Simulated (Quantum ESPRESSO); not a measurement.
# MnGe: parallel and opposed starts

Aim: find out which collinear order of MnGe costs least.

Method: PBE; plane waves with GBRV 1.5 PBE potentials, no spin-orbit coupling, in Quantum ESPRESSO 7.5.

**1. The structure**

Symmetry: P2_13, No. 198, cubic system. The conventional cell has a = 4.725 Å, b = 4.725 Å, c = 4.725 Å, α = 90.00°, β = 90.00°, γ = 90.00°. Mn has 7 Ge at 2.41 to 2.65 Å nearest. Ge has 7 Mn at 2.41 to 2.65 Å nearest. Farther neighbours are not listed.

The cell comes from Materials Project 2023-11-01, a database of computed structures, and need not be the stable phase.

**2. Run 1, typed as ferro ++++**

The signs are those of the starting moments on the seeded atoms, the atoms that are given a moment.

Input file pw.in:

```
&CONTROL
  calculation = 'scf'
  prefix = 'pwscf'
  outdir = './tmp'
  pseudo_dir = './pseudo'
  disk_io = 'nowf'
/
&SYSTEM
  ibrav = 0
  celldm(1) = 8
  nat = 8
  ntyp = 2
  ecutwfc = 40
  ecutrho = 280
  nbnd = 79
  occupations = 'smearing'
  smearing = 'fd'
  degauss = 0.00367493
  nspin = 2
  starting_magnetization(1) = 0.2333
  starting_magnetization(2) = 0
/
&ELECTRONS
  conv_thr = 1.6d-08
  electron_maxstep = 150
  mixing_beta = 0.3
/
ATOMIC_SPECIES
Mn     54.9380 mn_pbe_v1.5.uspp.F.UPF
Ge     72.6300 ge_pbe_v1.4.uspp.F.UPF
CELL_PARAMETERS alat
   1.1161202151773    0.0000000000000    0.0000000000000
   0.0000000000000    1.1161202151773    0.0000000000000
   0.0000000000000    0.0000000000000    1.1161202151773
ATOMIC_POSITIONS crystal
Mn      0.6371118200    0.1371118200    0.3628881800
Mn      0.1371118200    0.3628881800    0.6371118200
Mn      0.3628881800    0.6371118200    0.1371118200
Mn      0.8628881800    0.8628881800    0.8628881800
Ge      0.3423633700    0.8423633700    0.6576366300
Ge      0.8423633700    0.6576366300    0.3423633700
Ge      0.6576366300    0.3423633700    0.8423633700
Ge      0.1576366300    0.1576366300    0.1576366300
K_POINTS automatic
8 8 8 0 0 0
```

The run is started by

```console
OMP_NUM_THREADS=1 mpirun -n 4 pw.x -nk 4 -in pw.in > pw.out
```

Log:

```text
Program PWSCF v.7.5 starts

     Message from routine setup:
     using ibrav=0 with symmetry is DISCOURAGED, use correct ibrav instead

     K-points division:     npool     =       4
     Subspace diagonalization in iterative solution of the eigenvalue problem:

     G-vector sticks info
     --------------------
     sticks:   dense  smooth     PW     G-vecs:    dense   smooth      PW
     Sum        1781    1005    301                56259    24303    3959

     Using Slab Decomposition

     bravais-lattice index     =            0
     lattice parameter (alat)  =       8.0000  a.u.
     unit-cell volume          =     711.8736 (a.u.)^3
     number of atoms/cell      =            8
     number of atomic types    =            2
     number of electrons       =       116.00
     number of Kohn-Sham states=           79
     kinetic-energy cutoff     =      40.0000  Ry
     charge density cutoff     =     280.0000  Ry
     scf convergence threshold =      1.6E-08
     mixing beta               =       0.3000
     number of iterations used =            8  plain     mixing
     Exchange-correlation=  SLA  PW   PBX  PBC
                           (   1   4   3   4   0   0   0)

     celldm(1)=   8.000000  celldm(2)=   0.000000  celldm(3)=   0.000000
     celldm(4)=   0.000000  celldm(5)=   0.000000  celldm(6)=   0.000000

     crystal axes: (cart. coord. in units of alat)
               a(1) = (   1.116120   0.000000   0.000000 )
               a(2) = (   0.000000   1.116120   0.000000 )
               a(3) = (   0.000000   0.000000   1.116120 )

     reciprocal axes: (cart. coord. in units 2 pi/alat)
               b(1) = (  0.895961  0.000000  0.000000 )
               b(2) = (  0.000000  0.895961  0.000000 )
               b(3) = (  0.000000  0.000000  0.895961 )

     PseudoPot. # 1 for Mn read from file:
     mn_pbe_v1.5.uspp.F.UPF
     Pseudo is Ultrasoft + core correction, Zval = 15.0
     Generated by new atomic code, or converted to UPF format
     Using radial grid of  859 points,  6 beta functions with:
                l(1) =   0
                l(2) =   0
                l(3) =   1
                l(4) =   1
                l(5) =   2
                l(6) =   2
     Q(r) pseudized with  8 coefficients,  rinner =    0.950   0.950   0.950
                                                       0.950   0.950

     PseudoPot. # 2 for Ge read from file:
     ge_pbe_v1.4.uspp.F.UPF
     Pseudo is Ultrasoft + core correction, Zval = 14.0
     Generated by new atomic code, or converted to UPF format
     Using radial grid of  873 points,  6 beta functions with:
                l(1) =   0
                l(2) =   0
                l(3) =   1
                l(4) =   1
                l(5) =   2
                l(6) =   2
     Q(r) pseudized with  8 coefficients,  rinner =    1.400   1.400   1.400
                                                       1.400   1.400

     atomic species   valence    mass     pseudopotential
     Mn               15.00    54.93800     Mn( 1.00)
     Ge               14.00    72.63000     Ge( 1.00)

     Starting magnetic structure
     atomic species   magnetization
     Mn              0.233
     Ge              0.000

     12 Sym. Ops. (no inversion) found ( 9 have fractional translation)

   Cartesian axes

     site n.     atom                  positions (alat units)
         1        Mn     tau(   1) = (   0.7110934   0.1530333   0.4050268  )
         2        Mn     tau(   2) = (   0.1530333   0.4050268   0.7110934  )
         3        Mn     tau(   3) = (   0.4050268   0.7110934   0.1530333  )
         4        Mn     tau(   4) = (   0.9630869   0.9630869   0.9630869  )
         5        Ge     tau(   5) = (   0.3821187   0.9401788   0.7340015  )
         6        Ge     tau(   6) = (   0.9401788   0.7340015   0.3821187  )
         7        Ge     tau(   7) = (   0.7340015   0.3821187   0.9401788  )
         8        Ge     tau(   8) = (   0.1759414   0.1759414   0.1759414  )

     number of k points=    45  Fermi-Dirac smearing, width (Ry)=  0.0037
                       cart. coord. in units 2pi/alat
        k(    1) = (   0.0000000   0.0000000   0.0000000), wk =   0.0019531
        k(    2) = (   0.0000000   0.0000000   0.1119951), wk =   0.0117188
        k(    3) = (   0.0000000   0.0000000   0.2239902), wk =   0.0117188
        k(    4) = (   0.0000000   0.0000000   0.3359853), wk =   0.0117188
        k(    5) = (   0.0000000   0.0000000  -0.4479804), wk =   0.0058594
        [... 40 further k-points ...]

     Dense  grid:    56259 G-vectors     FFT dimensions: (  48,  48,  48)

     Smooth grid:    24303 G-vectors     FFT dimensions: (  36,  36,  36)

     Check: negative core charge=   -0.000038
     Generating pointlists ...
     new r_m :   0.2350 (alat units)  1.8803 (a.u.) for type    1
     new r_m :   0.2350 (alat units)  1.8803 (a.u.) for type    2

     Initial potential from superposition of free atoms

     starting charge     113.9962, renormalised to     116.0000
     Starting wfcs are   88 randomized atomic wfcs

     Self-consistent Calculation

     iteration #  1     ecut=    40.00 Ry     beta= 0.30
     Davidson diagonalization with overlap
     ethr =  1.00E-02,  avg # of iterations =  3.6

     total energy              =   -1699.22618991 Ry
     estimated scf accuracy    <       1.91099831 Ry

     total magnetization       =     8.47 Bohr mag/cell
     absolute magnetization    =     9.96 Bohr mag/cell

     iteration #  2     ecut=    40.00 Ry     beta= 0.30
     Davidson diagonalization with overlap
     ethr =  1.65E-03,  avg # of iterations =  2.0

     total energy              =   -1699.39715627 Ry
     estimated scf accuracy    <       0.60977259 Ry

     total magnetization       =     8.80 Bohr mag/cell
     absolute magnetization    =    10.46 Bohr mag/cell

     iteration #  3     ecut=    40.00 Ry     beta= 0.30
     Davidson diagonalization with overlap
     ethr =  5.26E-04,  avg # of iterations =  1.7

     total energy              =   -1699.46591430 Ry
     estimated scf accuracy    <       0.16572211 Ry

     total magnetization       =     8.51 Bohr mag/cell
     absolute magnetization    =    10.19 Bohr mag/cell

     [... further iterations left out ...]

     iteration #  9     ecut=    40.00 Ry     beta= 0.30
     Davidson diagonalization with overlap
     ethr =  9.21E-08,  avg # of iterations =  1.5

     total energy              =   -1699.50193194 Ry
     estimated scf accuracy    <       0.00000123 Ry

     total magnetization       =     7.92 Bohr mag/cell
     absolute magnetization    =     9.42 Bohr mag/cell

     iteration # 10     ecut=    40.00 Ry     beta= 0.30
     Davidson diagonalization with overlap
     ethr =  1.06E-09,  avg # of iterations =  2.4

     total energy              =   -1699.50193267 Ry
     estimated scf accuracy    <       0.00000238 Ry

     total magnetization       =     7.92 Bohr mag/cell
     absolute magnetization    =     9.42 Bohr mag/cell

     iteration # 11     ecut=    40.00 Ry     beta= 0.30
     Davidson diagonalization with overlap
     ethr =  1.06E-09,  avg # of iterations =  2.1

     total energy              =   -1699.50193356 Ry
     estimated scf accuracy    <       0.00000003 Ry

     total magnetization       =     7.91 Bohr mag/cell
     absolute magnetization    =     9.41 Bohr mag/cell

     iteration # 12     ecut=    40.00 Ry     beta= 0.30
     Davidson diagonalization with overlap
     ethr =  2.54E-11,  avg # of iterations =  2.7

     Magnetic moment per site  (integrated on atomic sphere of radius R)
     atom   1 (R=0.235)  charge= 13.1803  magn=  2.0759
     atom   2 (R=0.235)  charge= 13.1803  magn=  2.0759
     atom   3 (R=0.235)  charge= 13.1803  magn=  2.0759
     atom   4 (R=0.235)  charge= 13.1803  magn=  2.0759
     atom   5 (R=0.235)  charge= 11.7858  magn= -0.0963
     atom   6 (R=0.235)  charge= 11.7858  magn= -0.0963
     atom   7 (R=0.235)  charge= 11.7858  magn= -0.0963
     atom   8 (R=0.235)  charge= 11.7858  magn= -0.0963

     End of self-consistent calculation

     [... lines left out ...]
     the Fermi energy is    16.4018 ev

!    total energy              =   -1699.50193371 Ry
     estimated scf accuracy    <          9.6E-09 Ry
     smearing contrib. (-TS)   =      -0.00219395 Ry
     internal energy E=F+TS    =   -1699.49973975 Ry

     The total energy is F=E-TS. E is the sum of the following terms:
     one-electron contribution =    -751.70033724 Ry
     hartree contribution      =     475.08909603 Ry
     xc contribution           =    -340.29994800 Ry
     ewald contribution        =   -1082.58855054 Ry

     total magnetization       =     7.91 Bohr mag/cell
     absolute magnetization    =     9.41 Bohr mag/cell

     convergence has been achieved in  12 iterations

=------------------------------------------------------------------------------=
   JOB DONE.
=------------------------------------------------------------------------------=
```

The job ended after 1.8 min (4 MPI ranks of Arm Neoverse V2, shared host; peak memory 0.75 GiB; 7.4 min of CPU time).

Spin moment in the atom's sphere by atom:

| atom | spin moment in the atom's sphere (μB) |
| --- | --- |
| Mn1 | 2.08 |
| Mn2 | 2.08 |
| Mn3 | 2.08 |
| Mn4 | 2.08 |
| Ge5 | -0.10 |
| Ge6 | -0.10 |
| Ge7 | -0.10 |
| Ge8 | -0.10 |

Read from the output:

* smearing term TS: 0.02985 eV
* magnetization: 7.914 μB
* absolute magnetization: 9.408 μB
* final state: ferromagnetic

**3. Run 2, typed as antiferro ++−−**

pw.in, as its differences from that of step 2:

```diff
@@ -11,6 +11,6 @@
   nat = 8
-  ntyp = 2
+  ntyp = 3
   ecutwfc = 40
   ecutrho = 280
-  nbnd = 79
+  nbnd = 72
   occupations = 'smearing'
@@ -20,3 +20,4 @@
   starting_magnetization(1) = 0.2333
-  starting_magnetization(2) = 0
+  starting_magnetization(2) = -0.2333
+  starting_magnetization(3) = 0
 /
@@ -28,3 +29,4 @@
 ATOMIC_SPECIES
-Mn     54.9380 mn_pbe_v1.5.uspp.F.UPF
+Mn1    54.9380 mn_pbe_v1.5.uspp.F.UPF
+Mn2    54.9380 mn_pbe_v1.5.uspp.F.UPF
 Ge     72.6300 ge_pbe_v1.4.uspp.F.UPF
@@ -35,6 +37,6 @@
 ATOMIC_POSITIONS crystal
-Mn      0.6371118200    0.1371118200    0.3628881800
-Mn      0.1371118200    0.3628881800    0.6371118200
-Mn      0.3628881800    0.6371118200    0.1371118200
-Mn      0.8628881800    0.8628881800    0.8628881800
+Mn1     0.6371118200    0.1371118200    0.3628881800
+Mn1     0.1371118200    0.3628881800    0.6371118200
+Mn2     0.3628881800    0.6371118200    0.1371118200
+Mn2     0.8628881800    0.8628881800    0.8628881800
 Ge      0.3423633700    0.8423633700    0.6576366300
```

Log:

```text
[banner, memory and clock lines left out]
Program PWSCF v.7.5 starts

     Message from routine setup:
     using ibrav=0 with symmetry is DISCOURAGED, use correct ibrav instead

     bravais-lattice index     =            0
     lattice parameter (alat)  =       8.0000  a.u.
     unit-cell volume          =     711.8736 (a.u.)^3
     number of atoms/cell      =            8
     number of atomic types    =            3
     number of electrons       =       116.00
     number of Kohn-Sham states=           72
     kinetic-energy cutoff     =      40.0000  Ry
     charge density cutoff     =     280.0000  Ry
     scf convergence threshold =      1.6E-08
     mixing beta               =       0.3000
     number of iterations used =            8  plain     mixing
     Exchange-correlation=  SLA  PW   PBX  PBC
                           (   1   4   3   4   0   0   0)

     celldm(1)=   8.000000  celldm(2)=   0.000000  celldm(3)=   0.000000
     celldm(4)=   0.000000  celldm(5)=   0.000000  celldm(6)=   0.000000

     crystal axes: (cart. coord. in units of alat)
               a(1) = (   1.116120   0.000000   0.000000 )
               a(2) = (   0.000000   1.116120   0.000000 )
               a(3) = (   0.000000   0.000000   1.116120 )

     reciprocal axes: (cart. coord. in units 2 pi/alat)
               b(1) = (  0.895961  0.000000  0.000000 )
               b(2) = (  0.000000  0.895961  0.000000 )
               b(3) = (  0.000000  0.000000  0.895961 )

     PseudoPot. # 1 for Mn read from file:
     mn_pbe_v1.5.uspp.F.UPF
     Pseudo is Ultrasoft + core correction, Zval = 15.0

     PseudoPot. # 2 for Mn read from file:
     mn_pbe_v1.5.uspp.F.UPF
     Pseudo is Ultrasoft + core correction, Zval = 15.0

     PseudoPot. # 3 for Ge read from file:
     ge_pbe_v1.4.uspp.F.UPF
     Pseudo is Ultrasoft + core correction, Zval = 14.0

     atomic species   valence    mass     pseudopotential
     Mn1              15.00    54.93800     Mn( 1.00)
     Mn2              15.00    54.93800     Mn( 1.00)
     Ge               14.00    72.63000     Ge( 1.00)

     Starting magnetic structure
     atomic species   magnetization
     Mn1             0.233
     Mn2            -0.233
     Ge              0.000

      2 Sym. Ops. (no inversion) found ( 1 have fractional translation)

   Cartesian axes

     site n.     atom                  positions (alat units)
         1        Mn1    tau(   1) = (   0.7110934   0.1530333   0.4050268  )
         2        Mn1    tau(   2) = (   0.1530333   0.4050268   0.7110934  )
         3        Mn2    tau(   3) = (   0.4050268   0.7110934   0.1530333  )
         4        Mn2    tau(   4) = (   0.9630869   0.9630869   0.9630869  )
         5        Ge     tau(   5) = (   0.3821187   0.9401788   0.7340015  )
         6        Ge     tau(   6) = (   0.9401788   0.7340015   0.3821187  )
         7        Ge     tau(   7) = (   0.7340015   0.3821187   0.9401788  )
         8        Ge     tau(   8) = (   0.1759414   0.1759414   0.1759414  )

     number of k points=   170  Fermi-Dirac smearing, width (Ry)=  0.0037

     Number of k-points >= 100: set verbosity='high' to print them.

     Dense  grid:    56259 G-vectors     FFT dimensions: (  48,  48,  48)

     Smooth grid:    24303 G-vectors     FFT dimensions: (  36,  36,  36)

     Check: negative core charge=   -0.000038
     Generating pointlists ...
     new r_m :   0.2350 (alat units)  1.8803 (a.u.) for type    1
     new r_m :   0.2350 (alat units)  1.8803 (a.u.) for type    2
     new r_m :   0.2350 (alat units)  1.8803 (a.u.) for type    3

     Initial potential from superposition of free atoms

     starting charge     113.9962, renormalised to     116.0000
     Starting wfcs are   88 randomized atomic wfcs

     Self-consistent Calculation

     iteration #  1     ecut=    40.00 Ry     beta= 0.30
     Davidson diagonalization with overlap
     ethr =  1.00E-02,  avg # of iterations =  2.0

     total energy              =   -1699.21091308 Ry
     estimated scf accuracy    <       1.85018654 Ry

     total magnetization       =     0.00 Bohr mag/cell
     absolute magnetization    =    10.04 Bohr mag/cell

     iteration #  2     ecut=    40.00 Ry     beta= 0.30
     Davidson diagonalization with overlap
     ethr =  1.59E-03,  avg # of iterations =  2.0

     total energy              =   -1699.38089559 Ry
     estimated scf accuracy    <       0.52627176 Ry

     total magnetization       =    -0.00 Bohr mag/cell
     absolute magnetization    =    10.45 Bohr mag/cell

     [... further iterations left out ...]

     iteration # 16     ecut=    40.00 Ry     beta= 0.30
     Davidson diagonalization with overlap
     ethr =  8.55E-11,  avg # of iterations =  2.7

     total energy              =   -1699.47260085 Ry
     estimated scf accuracy    <       0.00000004 Ry

     total magnetization       =     0.00 Bohr mag/cell
     absolute magnetization    =     7.91 Bohr mag/cell

     iteration # 17     ecut=    40.00 Ry     beta= 0.30
     Davidson diagonalization with overlap
     ethr =  3.56E-11,  avg # of iterations =  2.1

     Magnetic moment per site  (integrated on atomic sphere of radius R)
     atom   1 (R=0.235)  charge= 13.1819  magn=  1.7661
     atom   2 (R=0.235)  charge= 13.1819  magn=  1.7661
     atom   3 (R=0.235)  charge= 13.1819  magn= -1.7656
     atom   4 (R=0.235)  charge= 13.1819  magn= -1.7656
     atom   5 (R=0.235)  charge= 11.7870  magn=  0.0025
     atom   6 (R=0.235)  charge= 11.7870  magn=  0.0025
     atom   7 (R=0.235)  charge= 11.7870  magn= -0.0025
     atom   8 (R=0.235)  charge= 11.7870  magn= -0.0025

     End of self-consistent calculation

     Number of k-points >= 100: set verbosity='high' to print the bands.

     the Fermi energy is    16.4301 ev

!    total energy              =   -1699.47260091 Ry
     estimated scf accuracy    <          3.5E-09 Ry
     smearing contrib. (-TS)   =      -0.00460691 Ry
     internal energy E=F+TS    =   -1699.46799400 Ry

     The total energy is F=E-TS. E is the sum of the following terms:
     one-electron contribution =    -751.68625157 Ry
     hartree contribution      =     474.98732415 Ry
     xc contribution           =    -340.18051605 Ry
     ewald contribution        =   -1082.58855054 Ry

     total magnetization       =     0.00 Bohr mag/cell
     absolute magnetization    =     7.91 Bohr mag/cell

     convergence has been achieved in  17 iterations
```

The job ended after 8.1 min (4 MPI ranks; peak memory 1.7 GiB; 32 min of CPU time).

Spin moment in the atom's sphere by atom:

| atom | spin moment in the atom's sphere (μB) |
| --- | --- |
| Mn1 | 1.77 |
| Mn2 | 1.77 |
| Mn3 | -1.77 |
| Mn4 | -1.77 |
| Ge5 | 0.00 |
| Ge6 | 0.00 |
| Ge7 | 0.00 |
| Ge8 | 0.00 |

Read from the output:

```
smearing term TS       : 0.06268 eV
magnetization          : 0 μB
absolute magnetization : 7.912 μB
final state            : antiferromagnetic
```

(Part 1 of 2 ends here.)

[Logs and program files are shortened in this print: banners, set-up blocks, solver, clock and traceback lines can be left out without a mark of their own.]

[Logs are printed without paths, hosts, clocks, repeated set-up lines and the standing remarks that a program may print on its own settings, such as how far it seeks lower states.]

[Hosts, paths, dates, database ids (printed as entryN), source tags and the programs' standing remarks are cut or masked in the printed files.]

[Where a cell is said to come from a database of computed structures, the database is the Materials Project.]
